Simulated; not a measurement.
# Functionals, potentials and the resistivity of MgB2 (P6/mmm)

Wanted: the spread of λ and resistivity of MgB2 (P6/mmm) over levels of theory. The first relaxation steps of the session are not shown, so no cell shown is the starting entry, unless a step says so.

Method: DFT PBE, scalar-relativistic, plane waves, PAW, in the first sound run; inputs show where later runs differ.

Experimental background.

“Identification and Characterization of Two Energy Gaps in Superconducting MgB2 by Specific-Heat Measurements” (2001, arxiv:cond-mat/0107072) reports for MgB2, by low-temperature specific heat in magnetic fields to 9 T (Mg11B2 powder reacted from 11B and Mg at 850 C under 50 bar argon): Sommerfeld coefficient γ (normal-state electronic coefficient per mol formula unit …) 2.6 ± 0.1 mJ/(mol K²).

**1. The cell after earlier relaxation steps**

It takes space group P6/mmm (No. 191, hexagonal). The conventional cell has a = 3.079 Å, b = 3.079 Å, c = 3.514 Å, α = 90.00°, β = 90.00°, γ = 120.00°. Mg has 12 B at 2.50 Å nearest. Nearest to B lie 3 B at 1.78 Å and 6 Mg at 2.50 Å. Farther neighbours are not listed.

Coordinates:

```cif
data_structure
_symmetry_space_group_name_H-M 'P6/mmm'
_symmetry_Int_Tables_number 191
_cell_length_a 3.0785
_cell_length_b 3.0785
_cell_length_c 3.5139
_cell_angle_alpha 90.000
_cell_angle_beta 90.000
_cell_angle_gamma 120.000
_cell_volume 28.84
loop_
_atom_site_label
_atom_site_type_symbol
_atom_site_symmetry_multiplicity
_atom_site_Wyckoff_symbol
_atom_site_fract_x
_atom_site_fract_y
_atom_site_fract_z
_atom_site_occupancy
Mg1 Mg 1 a 0.00000 0.00000 0.00000 1
B1 B 2 d 0.33333 0.66667 0.50000 1
```

**2. Tight relaxation**

Residual forces and stress shift phonon frequencies, so the cell is relaxed again, with tight thresholds and the mesh and smearing of this input. Earlier relaxation steps are not shown.

Input file input.yaml:

```yaml
crystal:
  lattice:
    - [3.0785362419, 0.0, 0.0]
    - [-1.5392681209, 2.6660905919, 0.0]
    - [0.0, 0.0, 3.5138705571]
  atoms:
    - { symbol: Mg, position: [0.0, 0.0, 0.0] }
    - { symbol: B, position: [0.3333333333, 0.6666666667, 0.5] }
    - { symbol: B, position: [0.6666666667, 0.3333333333, 0.5] }
kpoints:
  mp_grid: { grid: [12, 12, 8] }
hamiltonian:
  xc: pbe
scf:
  occupations: { method: methfessel_paxton, width: 0.2 }
output:
  forces: true
  stress: true
  eigenvalues: true
relax:
  adjacent_minimum: "off"
  f_tol: 0.001
  max_steps: 60
  cell: { stress_tol: 0.01 }
```

Command:

```sh
> dft run input.yaml --threads 4 --pin off --max-ram 16384MiB --backend cpu --events-out ev --progress --plain --runs-dir out
```

Numbers of over 12 decimals in the logs are rounded to 6 here.

Output:

```text
[the first part of the log is left out]
  E_vxc        = -115.020619  (∫ρ·V_xc dr)
  E_paw        = -448.967936  (= ΣΔE_a)
  E_vpaw       = -32.083552  (= ΣTr[D̂ρ^β])
  E_aug_tail   = -0.000012  (compensation charges beyond the density's cutoff)
  E_ewald      = -1007.116555
  E_smearing   = -0.001444  (= −TS)
  E_closure    = 0.000000  (closes the sum)
  Σ components = -2236.021381   (vs F -2236.021381, Δ=0.00e0)
--- Forces (eV/Å), atoms counted from 1 ---
  atom   1  Mg     0.00000000     0.00000000     0.00000000
  atom   2  B     -0.00000000     0.00000000     0.00000000
  atom   3  B      0.00000000    -0.00000000    -0.00000000
  max |Σ_I F_I| component: 7.40e-17 eV/Å
--- Stress (GPa, compression-positive) ---
       -0.006348      -0.000000       0.000000
       -0.000000      -0.006348       0.000000
        0.000000       0.000000       0.003835
  P = ⅓ Tr σ = -0.0030 GPa (-0.030 kbar)
--- Band table (eV; the first three rows and the last of 95) ---
  k-point 0: bands = ["-65.8624", "-32.6101", "-32.6101", "-32.5960", "-3.1469", "6.3656", "9.6691", "9.6691", "10.9792", "15.6325", "15.6325", "17.4352"]
  k-point 1: bands = ["-65.8624", "-32.6101", "-32.6101", "-32.5971", "-3.0114", "5.3965", "9.7206", "9.7206", "12.2651", "15.6768", "15.6768", "17.4116"]
  k-point 2: bands = ["-65.8623", "-32.6099", "-32.6099", "-32.5998", "-2.6319", "3.7750", "9.8503", "9.8503", "14.8264", "15.7894", "15.7894", "17.3551"]
  k-point 94: bands = ["-65.8583", "-32.6374", "-32.6374", "-32.5962", "2.9266", "2.9266", "4.1199", "7.2942", "7.2942", "12.9003", "20.9917", "21.2515"]
--- Relaxed structure (2 steps of the walk, 2 accepted, 1 SCFs on fresh bases) ---
  F+E_penalty+E_count = -2236.02138056 eV   max|allowed force component| = 1.789e-16 eV/Å   (the final SCF, on the basis selected at the relaxed cell)
  cell:  # Å, volume = 28.8426 Å³
    - [3.078295, -2.8865224542219966e-11, 0]
    - [-1.539148, 2.665882, 0]
    - [0, 0, 3.514654]
  atoms:
    - { symbol: Mg, position: [0, 0, 0] }
    - { symbol: B, position: [0.333333, 0.666667, 0.5] }
    - { symbol: B, position: [0.666667, 0.333333, 0.5] }
```

The job ended after 1.5 s (4 threads of Arm Neoverse V2, shared host; peak memory 0.32 GiB).

Little changed from the start: no atom moved by 0.005 Å and no cell edge by 0.1 %.

This step gave:

* pressure: -0.002954 GPa
* volume per atom: 9.614 Å³
* metallic on mesh: yes
* gap on the k-mesh: 0 eV

The largest force is now zero by symmetry and the largest stress component 0.0063 GPa.

**3. Tight relaxation (LDA, PAW)**

The cell is relaxed at this level, with tight thresholds.

This step: DFT LDA, scalar-relativistic, plane waves, PAW.

Changes to input.yaml since step 2:

```diff
@@ -12,3 +12,3 @@
 hamiltonian:
-  xc: pbe
+  xc: lda
 scf:
```

Total energies of two functionals don't compare.

Output:

```text
[the first part of the log is left out]
  E_paw        = -415.730946  (= ΣΔE_a)
  E_vpaw       = -33.470979  (= ΣTr[D̂ρ^β])
  E_aug_tail   = -0.000004  (compensation charges beyond the density's cutoff)
  E_ewald      = -1022.765057
  E_core_change = 0.242148  (= ΣΔE_core)
  E_smearing   = -0.000509  (= −TS)
  E_closure    = 0.000000  (closes the sum)
  Σ components = -2201.600312   (vs F -2201.600312, Δ=0.00e0)
[...]
--- Stress (GPa, compression-positive) ---
       -0.000697      -0.000000       0.000000
        0.000000      -0.000697       0.000000
        0.000000       0.000000      -0.001464
  P = ⅓ Tr σ = -0.0010 GPa (-0.010 kbar)
--- Band table (eV; the first three rows and the last of 95) ---
[...]
--- Relaxed structure (6 steps of the walk, 6 accepted, 2 SCFs on fresh bases) ---
[...]
cell:  # Å, volume = 27.5423 Å³
    - [3.039816, -2.8504405862394077e-11, 0]
    - [-1.519908, 2.632558, 0]
    - [0, 0, 3.441712]
  atoms:
    - { symbol: Mg, position: [0, 0, 0] }
    - { symbol: B, position: [0.333333, 0.666667, 0.5] }
    - { symbol: B, position: [0.666667, 0.333333, 0.5] }
```

The job ended after 3.6 s (4 threads; peak memory 0.32 GiB; 12 s of CPU time).

Step by step:

```tsv
step	energy less that of the first step (eV)	largest force component (eV/Å)	pressure (GPa)	volume (Å³)
1	0.0000	0.0000	-6.66	28.84
2	-0.0254	0.0000	-2.33	27.95
3	-0.0289	0.0000	0.18	27.53
4	-0.0289	0.0000	0.00	27.55
5	-0.0289	0.0000	0.00	27.55
6	-0.0276	0.0000	-0.06	27.55
7	-0.0276	0.0000	0.00	27.54
8	-0.0276	0.0000	0.00	27.54
```

The log counts 2 steps on a newly chosen plane-wave basis, not all of them marked here; energy and pressure can jump at such steps.

```tsv
conventional cell, symmetrised	before	after	change
a (Å)	3.079	3.040	-1.3 %
b (Å)	3.079	3.040	-1.3 %
c (Å)	3.514	3.442	-2.1 %
volume (Å³/atom)	9.61	9.18	-4.5 %
```

Final coordinates:

```
Mg B
1.0
     3.03982    0.00000    0.00000
    -1.51991    2.63256    0.00000
     0.00000    0.00000    3.44171
Mg B
1 2
Direct
  0.00000 0.00000 0.00000
  0.33333 0.66667 0.50000
  0.66667 0.33333 0.50000
```

Numbers from this step:

* pressure: -9.52e-4 GPa
* volume per atom: 9.181 Å³

The largest force is now zero by symmetry and the largest stress component 0.0015 GPa, small enough for phonons.

**4. Coupling and resistivity: LDA at its own relaxed cell**

The functional sets the lattice constant, the bands and the force constants.

Input file input.yaml:

```yaml
crystal:
  lattice:
    - [3.0398163916, 0.0, 0.0]
    - [-1.5199081958, 2.632558218, 0.0]
    - [0.0, 0.0, 3.4417122347]
  atoms:
    - { symbol: Mg, position: [0.0, 0.0, 0.0] }
    - { symbol: B, position: [0.3333333333, 0.6666666667, 0.5] }
    - { symbol: B, position: [0.6666666667, 0.3333333333, 0.5] }
kpoints:
  mp_grid: { grid: [9, 9, 6] }
hamiltonian:
  xc: lda
scf:
  occupations: { method: methfessel_paxton, width: 0.2 }
output:
  eigenvalues: true
phonons:
  method: dfpt
  qmesh: [3, 3, 2]
  temperatures: { t_max: 1000, t_step: 50 }
  qpath:
    path:
      - [[0.0, 0.0, 0.0], [0.5, 0.0, 0.0], [0.33333333, 0.33333333, 0.0], [0.0, 0.0, 0.0], [0.0, 0.0, 0.5], [0.5, 0.0, 0.5], [0.33333333, 0.33333333, 0.5], [0.0, 0.0, 0.5]]
      - [[0.5, 0.0, 0.5], [0.5, 0.0, 0.0]]
      - [[0.33333333, 0.33333333, 0.5], [0.33333333, 0.33333333, 0.0]]
    npoints: 10
  electrical_resistivity:
    mesh: [12, 12, 12]
    temperatures: [20.0, 50.0, 80.0, 100.0, 150.0, 200.0, 273.0, 300.0, 400.0, 500.0, 600.0, 800.0]
  superconductivity: { mesh: [12, 12, 12], eliashberg_equations: false }
```

Output:

```text
Warning: phonons: the dynamical matrix that this run interpolates holds no multipole term above the dipole-dipole one, and a site of this crystal is no centre of inversion, so its interpolated transverse optical and acoustic branches and sound speeds can stay off near Gamma, and the density of states and the thermodynamics with them. What a run solves at a wave vector of phonons.qpoints, Gamma apart, where the deck admits one, is free of this, and under fd what a larger phonons.supercell samples
[...]
Crystal: 3 atoms, lattice volume = 27.542 Å³
Basis set: ecut = 420 eV, 539 PW (Γ), exchange–correlation on 48×48×48 points (8 copies of the dense FFT grid, shifted against one another)
Bands: 12, of which v1, the nominal top of the filled ones, is band 8 counted from 1 (7 counted from 0)
Symmetry: 24 space group operations
k-points: 48 of 486
[...]
SCF iter   1: F=—  HF=-2201.603983 eV  |F-HF|=—  |Δ(HF+E_count)|=         —  Δρ=6.92e-3  dr2=5.95e-3  ethr=1.77e-3  ⟨swp⟩=5.0  Hψ=3040  notcnv=0
[...]
SCF iter   8: F=-2201.599270 eV  HF=-2201.599270 eV  |F-HF|=0.00e0  |Δ(HF+E_count)|=  1.14e-11  S|Δr|=    0.00e0  Δρ=1.25e-8  dr2=2.77e-14  ethr=1.00e-12  ⟨swp⟩=5.0  Hψ=2091  notcnv=0
SCF 1 converged in 8 iterations: F = -2201.599270 eV  dr2 = 2.77e-14
[...]
iter 1 solved again at ethr=4.68e-8 eV; its pass at ethr=3.10e-3 eV (dr2=7.48e-6 eV) is discarded
SCF iter   1: F=—  HF=-2201.599270 eV  |F-HF|=—  |Δ(HF+E_count)|=         —  Δρ=3.38e-7  dr2=1.20e-11  ethr=4.68e-8  ⟨swp⟩=3.1  Hψ=4670  notcnv=0
eigensolver tolerance schedule: the retry pair's looser diagonalisation over-reported the residual by 621608.65 of it (diagonalisation noise at an unbounded share of the residual, at the tolerance the schedule requests for it); recorded, not acted on — ethr = c·dr2/N_el stays at c = 1.0e-1
[...]
SCF iter   2: F=—  HF=-2201.599270 eV  |F-HF|=—  |Δ(HF+E_count)|=   2.59e-7  S|Δr|=    0.00e0  Δρ=2.09e-7  dr2=4.88e-12  ethr=1.00e-12  ⟨swp⟩=2.8  Hψ=2799  notcnv=0
SCF iter   3: F=-2201.599270 eV  HF=-2201.599270 eV  |F-HF|=9.09e-13  |Δ(HF+E_count)|=  6.82e-12  S|Δr|=    0.00e0  Δρ=1.26e-7  dr2=1.77e-12  ethr=1.00e-12  ⟨swp⟩=1.5  Hψ=1412  notcnv=0
SCF 2 converged in 3 iterations: F = -2201.599270 eV  dr2 = 1.77e-12
phonons: the bands overlap, so this run is a metal and interpolates without the dipole-dipole term. If the crystal is really an insulator or semiconductor, its LO-TO splitting is missing
NSCF: frozen V_eff on 48 k-points
[...]
DFPT response loops at q = (0, 0, 0) (fractional): preconditioner auto → Kerker (q_TF=auto, 2.492 Å⁻¹) (partly filled bands, converged f_vac=0.000); β = 1.00, the filter's whole step (`scf.mixing.beta` (0.50) is not read by the response loops under this deck's `scf.mixing.preconditioner`; to damp them name `kerker` or `kerker_dos`, under which they read `scf.mixing.beta`, and type it under 1.00, their step now; both keys bind the ground state too); Broyden in place of MSR1
[...]
SCF iter   1: F=—  HF=-2201.603983 eV  |F-HF|=—  |Δ(HF+E_count)|=         —  Δρ=6.92e-3  dr2=5.95e-3  ethr=1.77e-3  ⟨swp⟩=5.0  Hψ=3040  notcnv=0
[...]
SCF iter   8: F=-2201.599270 eV  HF=-2201.599270 eV  |F-HF|=0.00e0  |Δ(HF+E_count)|=  1.09e-11  S|Δr|=    0.00e0  Δρ=1.24e-8  dr2=3.03e-14  ethr=1.00e-12  ⟨swp⟩=2.1  Hψ=1158  notcnv=0
SCF 3 converged in 8 iterations: F = -2201.599270 eV  dr2 = 3.03e-14
[...]
SCF converged after 8 iterations
Stability not checked: this state was not tested for a lower state beside it, because cold or Methfessel-Paxton smearing, or corrected tetrahedra, fill the levels in a way that the test cannot read (fill_not_monotonic; see scf.lower_state_search)
Free energy (F): -2201.599270 eV
[...]
Internal energy: -2201.596965 eV  (E = F + TS)
E sigma→0 (E₀):  -2201.598694 eV
Entropy (-TS):   -0.002306 eV (-0.769 meV/atom)
Fermi energy:    9.489977 eV
[...]
--- Band table (eV; the first three rows and the last of 48) ---
  k-point 0: bands = [... 4 lower, -3.0201, 6.6489, 9.9164, 9.9164, 11.5144, 15.9814, 15.9814, 18.2235]
  k-point 1: bands = [... 4 lower, -2.7652, 5.1031, 10.0129, 10.0129, 13.6329, 16.0578, 16.0578, 18.0623]
  k-point 2: bands = [... 4 lower, -2.0994, 2.9719, 10.2187, 10.2187, 16.2225, 16.2225, 17.4191, 17.7999]
  k-point 47: bands = [... 4 lower, 3.2558, 3.2558, 4.2208, 7.4918, 7.4918, 13.2936, 21.4679, 21.9198]
--- Phonons (Γ-DFPT): 4 representative perturbations + reference (Σ response iterations 14) ---
  ASR residual: 3.831e-6 → 0.000e0 eV/Å²; symmetrization residual: 9.432e-8 eV/Å²
  ASR residual per site (eV/Å²): 1.87e-6 3.83e-6 3.83e-6
  Γ frequencies (cm⁻¹): 0.00 0.00 0.00 349.50 349.50 355.04 355.04 420.27 706.14
--- Phonons (arbitrary-q DFPT): 6 irreducible q on the 3×3×2 mesh ---
  q = [0.0000, 0.0000, 0.0000] (star 1, of the zone-centre solve; hermiticity 1.60e-8, symmetrization 8.49e-13): -0.00 -0.00 -0.00 349.50 349.50 355.04 355.04 420.27 706.14
  q = [0.0000, 0.0000, -0.5000] (star 1, 4 solved perturbations in 296 linear systems a pass and spin channel, the states on 100 of 486 k-point pairs; hermiticity 6.05e-11, symmetrization 2.01e-11): 131.02 131.02 231.07 231.07 238.34 238.34 324.37 399.66 659.14
  q = [0.0000, 0.3333, 0.0000] (star 6, 6 solved perturbations on 180 of 486 k-point pairs; hermiticity 1.73e-8, symmetrization 8.46e-14): 230.50 242.16 314.97 391.37 444.91 612.61 633.28 737.41 782.67
[...]
sum rule: each row above includes the acoustic sum rule's correction from the zone centre's row sums; it moved no ω² by more than (0.31 cm⁻¹)²
  mesh force constants: q→R imaginary residual 0.00e0; ASR residual 3.831e-6 → 0.000e0 eV/Å²; symmetrization residual 1.066e-14 eV/Å²
  interpolated dispersion: 93 rows × 9 modes
  density of states and harmonic sums: on the 24×24×18 q-mesh, interpolated from the force constants of a 3×3×2 supercell (no non-analytic term)
  largest difference from the sums on the solved wave vectors: F 1.62e-2 eV, S 3.05e-5 and C_V 1.43e-5 eV/K
  zero-point energy: 0.269307 eV/cell   skipped modes (ω ≤ 0): 3   left out of the sums: 3.22e-5 of the cell's modes: C_V's classical limit lies that fraction below 3 k_B per atom; for a crystal, a wire or a layer, F and S can be off by more, and a phonons.interpolated_qmesh denser along its periods is the remedy for the sampling
--- Electrical resistivity: potentials and phonons of a 3×3×2 supercell ---
  scattering by harmonic phonons alone, with no dipole-dipole term; scattering by other electrons, impurities, surfaces and spin disorder is left out, and so is spin–orbit coupling
  the resistivity is that of a variational response, whose dependence on the energy is improved iteratively
  at the Fermi level of each mesh (of a tensor a third of its trace):
           mesh   spin    states/(eV spin)  plasma energy (eV)         λ      λ_tr    ħω_log (meV)
       12×12×12                     0.3380              7.2750    0.8780    0.5913          45.565
          6×6×6                     0.2994              7.1985    0.6237    0.4719          45.591
          3×3×3                     7.7856              6.7412  112.3282   10.7219          43.847
  resistivity on the deck's mesh, µΩ·cm:
     T (K)       trace/3  mesh converged            xx            yy            zz    lowest order   relaxation time
     20.00     8.6988e-5              no     7.7614e-5     7.7614e-5     1.0574e-4       4.2451e-4         1.4372e-4
     50.00     2.1007e-2              no     2.0348e-2     2.0348e-2     2.2326e-2       5.0664e-2         2.6530e-2
     80.00     1.6833e-1              no     1.7194e-1     1.7194e-1     1.6110e-1       2.8677e-1         1.8368e-1
    100.00     3.8586e-1              no     3.9933e-1     3.9933e-1     3.5892e-1       5.9774e-1         4.0690e-1
    150.00      1.3990e0              no      1.4599e0      1.4599e0      1.2773e0        1.9563e0          1.4465e0
    200.00      3.0030e0              no      3.1357e0      3.1357e0      2.7378e0        3.9601e0          3.0848e0
    273.00      6.0277e0              no      6.3000e0      6.3000e0      5.4830e0        7.4650e0          6.1247e0
    300.00      7.2564e0              no      7.5879e0      7.5879e0      6.5935e0        8.8342e0          7.3463e0
    400.00      1.1957e1              no      1.2521e1      1.2521e1      1.0830e1        1.3965e1          1.1989e1
    500.00      1.6623e1              no      1.7417e1      1.7417e1      1.5034e1        1.9026e1          1.6586e1
    600.00      2.1158e1              no      2.2171e1      2.2171e1      1.9133e1        2.3970e1          2.1061e1
    800.00      2.9879e1              no      3.1293e1      3.1293e1      2.7050e1        3.3547e1          2.9699e1
  mean free path at 20 K (of a tensor a third of its trace): 2774742 nm by what each carries, 1036162 by the Fermi surface alone
  Hall coefficient in a weak field at 20 K (a third of the trace): -2.587e-10 m³/C (how far it moves between the two finest meshes is not known); by each state's relaxation time: -2.612e-10 m³/C; by a constant relaxation time: 1.586e-11 m³/C
[...]
the resistivity times a path that all electrons share, by the Fermi surface of the deck's mesh alone (a third of the trace): 8.939e-16 Ω·m²
  not converged in the mesh (λ; λ_tr; the resistivity at 20 K by 83.60 %; the resistivity at 50 K by 42.38 %; the resistivity at 80 K by 74.19 %; the resistivity at 100 K by 67.27 %; the resistivity at 150 K by 42.37 %; the resistivity at 200 K by 29.10 %; the resistivity at 273 K by 20.19 %; the resistivity at 300 K by 19.82 %; the resistivity at 400 K by 19.91 %; the resistivity at 500 K by 19.83 %; the resistivity [...]
  vibrations of 18 cells: unjudged by the run; compare a larger repeat
  the changes of the potential over all sites missed a rigid shift's by 0.00 % (the site terms' by 0.05 %)
  between the force constants' wavevectors the phonons are obtained by Fourier interpolation alone: along a vector of fewer than three repeats the shortest translation of the supercell is 6.883 Å, and under 7.500 Å the phonon self-energy is left out by default: enlarge phonons.supercell (under dfpt, phonons.qmesh)
--- Superconductivity: potentials and phonons of a 3×3×2 supercell ---
  pairing by harmonic phonons, in the closed forms alone; spin fluctuations are left out, and so is spin–orbit coupling
           mesh         λ    ħω_log (meV)  μ* declared at (meV)
       12×12×12    0.8780          45.565               54.661
          6×6×6    0.6237          45.591               57.868
          3×3×3  112.3282          43.847               43.950
  λ by the species' shares of the modes' patterns: Mg 0.1327, B 0.7452
  transition temperature on the deck's mesh (K), isotropic and anisotropic, restricted to the Fermi surface (FSR) and over the full bandwidth (FBW), and the last with the density of states resolved in a narrower window:
        μ*   McMillan   Allen–Dynes      iso. FSR      iso. FBW    aniso. FSR    aniso. FBW  narrow window
      0.08     33.094        35.064             -             -             -             -              -
      0.10     29.631        31.231             -             -             -             -              -
      0.12     26.271        27.565             -             -             -             -              -
      0.13     24.635        25.796             -             -             -             -              -
      0.14     23.031        24.072             -             -             -             -              -
      0.16     19.933        20.763             -             -             -             -              -
      0.20     14.244        14.755             -             -             -             -              -
  not judged without the Eliashberg equations: between neighbouring meshes, the two finest first, λ moves by 28.96 % and 17910.12 %
  vibrations of 18 cells: unjudged by the run; compare a larger repeat
[...]
```

Run time: 53 s. Hardware: 4 threads; peak memory 0.6 GiB; 3.3 min of CPU time.

In the SCF lines HF is the Harris–Foulkes energy and dr2 the Hartree energy of the density residual, in eV; the loop may stop once dr2 is under the threshold and the program's other checks hold. Hψ counts applications of the Hamiltonian.

This step gave:

| Quantity | Value |
| --- | --- |
| zero point energy | 0.2693 eV/cell |
| share of imaginary modes in the plain interpolation between solved wavevectors | 0 |
| highest frequency, solved or plainly interpolated | 837.9 cm⁻¹ |
| Debye temperature (second moment) | 969 K |
| resistivity at 300 K | 7.256 μΩ cm, mean of the axes |
| coupling constant λ | 0.878 |
| density of states at the Fermi level | 0.338 states/eV a spin and cell |
| log mean phonon energy ħω_log | 45.56 meV |
| transport coupling constant λ_tr | 0.651, 0.651, 0.4717 (xx, yy, zz) |
| Drude plasma energy | 7.347, 7.347, 7.13 eV (xx, yy, zz) |
| resistivity times mean free path | 8.35, 8.35, 10.12 × 10⁻¹⁶ Ω m² (xx, yy, zz) |
| second-moment phonon energy ħω₂ | 54.66 meV |

(Continued in part 2 of 5.)

[Logs are printed without paths, hosts, clocks, repeated set-up lines and the standing remarks that a program may print on its own settings, such as how far it seeks lower states.]

[Hosts, paths, dates, database ids (printed as entryN), source tags and the programs' standing remarks are cut or masked in the printed files.]
